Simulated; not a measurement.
# TiB2 (P6/mmm): energy less the reference against strain, fitted and tested on a withheld row

System: TiB2 (P6/mmm), 2 B and 1 Ti in the cell. From the study “TiB2 (P6/mmm) under uniaxial strain along c”.

Method: DFT PBEsol, scalar-relativistic, plane waves, PAW; PAW set soft_1. Settings shared by all rows: cutoff 420 eV. The PAW files were made for PBE; the program adapts parts of them to the functional of the run, but their partial waves stay those of PBE, an approximation that was not tested in this session. Only the zone centre was solved, so an instability at another wavevector cannot show here.

Stress is positive in compression; energies are extrapolated to zero smearing, and E0 is that at rest; the edges not held and the atoms are relaxed in each cell; all runs use 15×15×16 k points and Methfessel-Paxton smearing of 0.2 eV.

The table, with one value held back:

```csv
strain (%),energy less the reference (meV/atom)
-4,19.76
-3,10.92
-2,4.77
-1,1.17
0,0.00
1,1.14
2,4.51
3,9.99
4,?
```

**Question.** Choose a law, fit it, and give the withheld energy less the reference (strain = 4 %).

**Law.** Counted from rest, the energy starts with the square of the strain, and a cubic term holds the first anharmonic part. In symbols, E = c2 x² + c3 x³, x in %, with energy less the reference in meV/atom.

**Fit.** Least squares on 7 rows gives c2 = 1.1627 and c3 = -0.017815.

```csv
strain (%),computed,fit,computed − fit
-4,19.76,19.743,0.017
-3,10.92,10.945,-0.025
-2,4.77,4.793,-0.023
-1,1.17,1.181,-0.011
1,1.14,1.145,-0.005
2,4.51,4.508,0.002
3,9.99,9.983,0.007
```

The cubic term is negative, so stretching costs less than compression of the same size.

**Prediction.** At strain = 4 % the law predicts 17.463 meV/atom. The computed value is 17.50 meV/atom, 0.037 above the prediction. The row lies beyond the fitted rows, so this is an extrapolation. The miss is 2.4 times the rms residual of the fit, 0.015.

Measured cost of this study's runs, whether or not they are used above (PBEsol, TiB2, 3 atoms, cutoff 420 eV), all on 4 threads of Intel Xeon at 2.50GHz (Skylake/Cascade Lake), shared host:

| run | k-mesh | runs | wall time |
| --- | --- | --- | --- |
| cell relaxation | 15×15×14 | 1 | 24 s |
| cell relaxation | 15×15×16 | 9 | 15 to 36 s each |
| DFPT phonons | 15×15×16 | 9 | 46 to 75 s each |

[Logs are printed without paths, hosts, clocks, repeated set-up lines and the standing remarks that a program may print on its own settings, such as how far it seeks lower states.]

[Hosts, paths, dates, database ids (printed as entryN), source tags and the programs' standing remarks are cut or masked in the printed files.]
